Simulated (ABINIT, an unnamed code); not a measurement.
# A GW chain in ABINIT: Sr2MgWO6 (Fm-3m)

Aim: the G0W0 gap of Sr2MgWO6 (Fm-3m) on LDA, step by step.

Main program and level: ABINIT 10.8.3; LDA and many-body steps on it, plane waves.

Most raw output is cut from this account.

**1. Set-up**

The structure is cubic, space group Fm-3m (No. 225). The conventional cell has a = 8.029 Å, b = 8.029 Å, c = 8.029 Å, α = 90.00°, β = 90.00°, γ = 90.00°. Sr has 12 O at 2.84 Å nearest. Mg has 6 O at 2.07 Å nearest. Nearest to W lie 6 O at 1.95 Å. Nearest to O lie 1 W at 1.95 Å and 1 Mg at 2.07 Å and 4 Sr at 2.84 Å. Farther neighbours and most contacts between anions are not listed.

The cell and positions are those that the Materials Project relaxed with its own functionals (PBE, PBE+U or r2SCAN), kept fixed. Spin-orbit coupling is left out unless a step names it.

**2. Ground state**

This step: ABINIT 10.8.3; DFT, LDA, plane waves, norm-conserving pseudopotentials.

The ground-state density comes first.

Input file run.abi:

```
acell 3*1.0 Angstrom
rprim 
  0.000000000000 4.014636000000 4.014636000000
  4.014636000000 0.000000000000 4.014636000000
  4.014636000000 4.014636000000 0.000000000000
ntypat 4
znucl 38 12 74 8
natom 10
typat 1 1 2 3 4 4 4 4 4 4
xred 
  0.250000000000 0.250000000000 0.250000000000
  0.750000000000 0.750000000000 0.750000000000
  0.500000000000 0.500000000000 0.500000000000
  0.000000000000 -0.000000000000 0.000000000000
  0.757321000000 0.242679000000 0.757321000000
  0.242679000000 0.242679000000 0.757321000000
  0.757321000000 0.757321000000 0.242679000000
  0.757321000000 0.242679000000 0.242679000000
  0.242679000000 0.757321000000 0.242679000000
  0.242679000000 0.757321000000 0.757321000000
pp_dirpath "pseudos"
pseudos "Sr.upf, Mg.upf, W.upf, O.upf"
ecut 38
ngkpt 4 4 4
nshiftk 1
shiftk 0 0 0
kptopt 1
chksymbreak 0
nband 49
occopt 1
tolvrs 1e-10
nstep 60
prtwf 0
optforces 0
optstress 0
indata_prefix "in"
outdata_prefix "out"
tmpdata_prefix "tmp"
```

Started as:

```bash
$ OMP_NUM_THREADS=1 mpirun -n 4 abinit run.abi > log
```

Wall time 1.8 min (4 MPI ranks of Arm Neoverse N1, shared host); peak memory 0.5 GiB.

This step gave:

```yaml
total_energy: -8254.8227 eV
gap: 2.654 eV
k_of_the_valence_top: 0, 0, 0
k_of_the_conduction_bottom: 0.5, 0.5, 0
least_direct_gap: 2.731 eV
```

The gap is indirect, with the least direct gap 0.08 eV higher.

**3. Empty states on the mesh, 2×2×2 mesh, 274 bands**

The sums over transitions need many empty states on a uniform mesh; this step solves for them.

run.abi, as its differences from that of step 2:

```diff
@@ -23,3 +23,3 @@
 ecut 38
-ngkpt 4 4 4
+ngkpt 2 2 2
 nshiftk 1
@@ -28,9 +28,10 @@
 chksymbreak 0
-nband 49
-occopt 1
-tolvrs 1e-10
+iscf -2
+irdden 1
+istwfk *1
+nband 274
+nbdbuf 24
+tolwfr 1e-09
 nstep 60
-prtwf 0
-optforces 0
-optstress 0
+prtvol 0
 indata_prefix "in"
```

Run time: 4.6 min. Hardware: 4 MPI ranks; peak memory 0.48 GiB; 18 min of CPU time.

Numbers from this step:

```yaml
gap: 2.654 eV
k_of_the_valence_top: 0, 0, 0
k_of_the_conduction_bottom: 0.5, 0.5, 0
least_direct_gap: 2.731 eV
k_points_computed: 3
lowest_point_of_the_top_converged_band_above_the_valence_top: 71.2669 eV
```

On this mesh the gap is 2.654 eV.

**4. Screening, 2×2×2 mesh, 250 bands, screening to 176.9 eV**

The RPA dielectric matrix is built and inverted for each q.

This step: RPA screening on LDA, plane waves, norm-conserving pseudopotentials.

run.abi, as its differences from that of step 3:

```diff
@@ -28,10 +28,11 @@
 chksymbreak 0
-iscf -2
-irdden 1
 istwfk *1
-nband 274
-nbdbuf 24
-tolwfr 1e-09
-nstep 60
-prtvol 0
+occopt 1
+irdwfk 1
+optdriver 3
+nband 250
+ecuteps 6.5
+inclvkb 2
+awtr 1
+symchi 1
 indata_prefix "in"
```

Elapsed: 4.2 min, on 4 MPI ranks; peak memory 2.9 GiB.

Numbers from this step:

- ε∞ with local fields, on this mesh, along the program's q direction: 5.129
- the same without local fields: 6.29
- plasma frequency: 29.20 eV
- plane waves in the screening matrix: 701

Local fields lower ε∞ by 18 %. On a Γ-centred mesh this coarse the value itself is usually too large, while a short band sum pulls it down.

**5. Self-energy, 2×2×2 mesh, 250 bands, screening to 176.9 eV**

The self-energy is evaluated for the states that the input lists, and the levels follow from it, in one-shot runs by the linearised quasiparticle equation.

This step: G0W0 on LDA, plane waves, norm-conserving pseudopotentials.

run.abi, as its differences from that of step 4:

```diff
@@ -31,8 +31,17 @@
 irdwfk 1
-optdriver 3
+optdriver 4
 nband 250
+gwcalctyp 0
+ecutsigx 38
+symsigma 1
+nkptgw 2
+kptgw 
+  0.0000000000 0.0000000000 0.0000000000
+  0.5000000000 0.5000000000 0.0000000000
+bdgw 
+  38 43
+  38 43
 ecuteps 6.5
-inclvkb 2
-awtr 1
-symchi 1
+irdscr 1
+ppmodel 1
 indata_prefix "in"
```

It took 2 min on 4 MPI ranks; peak memory 2.2 GiB.

This step gave:

| Property | Result |
| --- | --- |
| G0W0 gap on the points computed | 4.497 eV |
| starting gap on the mesh | 2.654 eV |
| k of the valence top | 0, 0, 0 |
| k of the conduction bottom | 0.5, 0.5, 0 |
| Z at the valence top | 0.776 |
| Z at the conduction bottom | 0.82 |
| least direct G0W0 gap on the computed points | 4.578 eV |

The gap on the mesh goes from 2.65 eV to 4.50 eV, a correction of +1.84 eV.

Limits: finite bands, cutoff and mesh; no spin-orbit coupling; coarse k mesh. v1 is the top filled band, c1 the lowest empty one. The levels before and after the correction (eV, zero at the valence-band top of each column):

```csv
,conduction bottom,valence top
Kohn-Sham,2.65,0.00
G0W0,4.50,0.00
```

```csv
,level,energy (eV)
Kohn-Sham,Γ v3-v1,0.000
Kohn-Sham,Γ c1-c3,2.764
Kohn-Sham,(0.5 0.5 0) v3-v2,-0.826
Kohn-Sham,(0.5 0.5 0) v1,-0.077
Kohn-Sham,(0.5 0.5 0) c1,2.654
Kohn-Sham,(0.5 0.5 0) c2-c3,3.816
G0W0,Γ v3-v1,0.000
G0W0,Γ c1-c3,4.586
G0W0,(0.5 0.5 0) v3-v2,-0.918
G0W0,(0.5 0.5 0) v1,-0.081
G0W0,(0.5 0.5 0) c1,4.497
G0W0,(0.5 0.5 0) c2-c3,5.786
```

**6. Where the time went**

Times are wall times on 4 MPI ranks of Arm Neoverse N1, shared host, good to a factor of about two.

| step | time | share | memory (GiB) |
| --- | --- | --- | --- |
| ground state | 1.8 min | 14 % | 0.5 |
| empty states on the mesh | 4.6 min | 36 % | 0.48 |
| screening | 4.2 min | 34 % | 2.9 |
| self-energy | 2 min | 16 % | 2.2 |

**7. What came out**

| Quantity | Value |
| --- | --- |
| LDA gap | 2.65 eV, indirect |
| G0W0 gap on the mesh | 4.50 eV |
| GW settings | 2×2×2 mesh, 250 bands, screening to 176.9 eV, Godby-Needs plasmon pole |
| known limits | not at the basis limit; no spin-orbit coupling; coarse k mesh |

In words: G0W0 moves the gap on the mesh from 2.65 eV to 4.50 eV (+1.84 eV), with Z of 0.78 and 0.82 at the edges. Local fields lower the RPA ε∞ on this mesh from 6.29 to 5.13; a Γ-centred mesh this coarse tends to raise both, most where the direct gap is narrow, while a short band sum lowers them. Only 2 of the mesh's irreducible points were corrected, so a valley elsewhere could overtake. Bands and cutoff are finite, so the gap is not at the basis limit. The miss can reach some tenths of an eV and take either sign; the mesh is an error of its own. In the G0W0 run levels were corrected at 2 k points alone, so a gap called «on the mesh» is the least over those, and an edge elsewhere would be missed. The 2×2×2 mesh is coarse for this cell, which bears on the long-range parts of exchange and screening. The many-body steps are scalar-relativistic: spin-orbit coupling is not in them.

[Paths, hosts, dates, memory and timing lines, banners, echoed tables and standing remarks are left out of the program output.]

[Logs are printed without paths, hosts, clocks, repeated set-up lines and the standing remarks that a program may print on its own settings, such as how far it seeks lower states.]

[Runs of the session that timed out or met a known fault of the program may be left out.]

[Hosts, paths, dates, database ids (printed as entryN), source tags and the programs' standing remarks are cut or masked in the printed files.]

[G0W0 gaps are taken among the corrected bands and points alone; a level outside them can change the order at an edge.]

[Where the unnamed code stands beside ABINIT at settings called matched, ABINIT's density can come from a denser mesh and the files from another edition; pairs whose starting gaps differed by over 0.03 eV were left out, so agreement reads better than it is.]
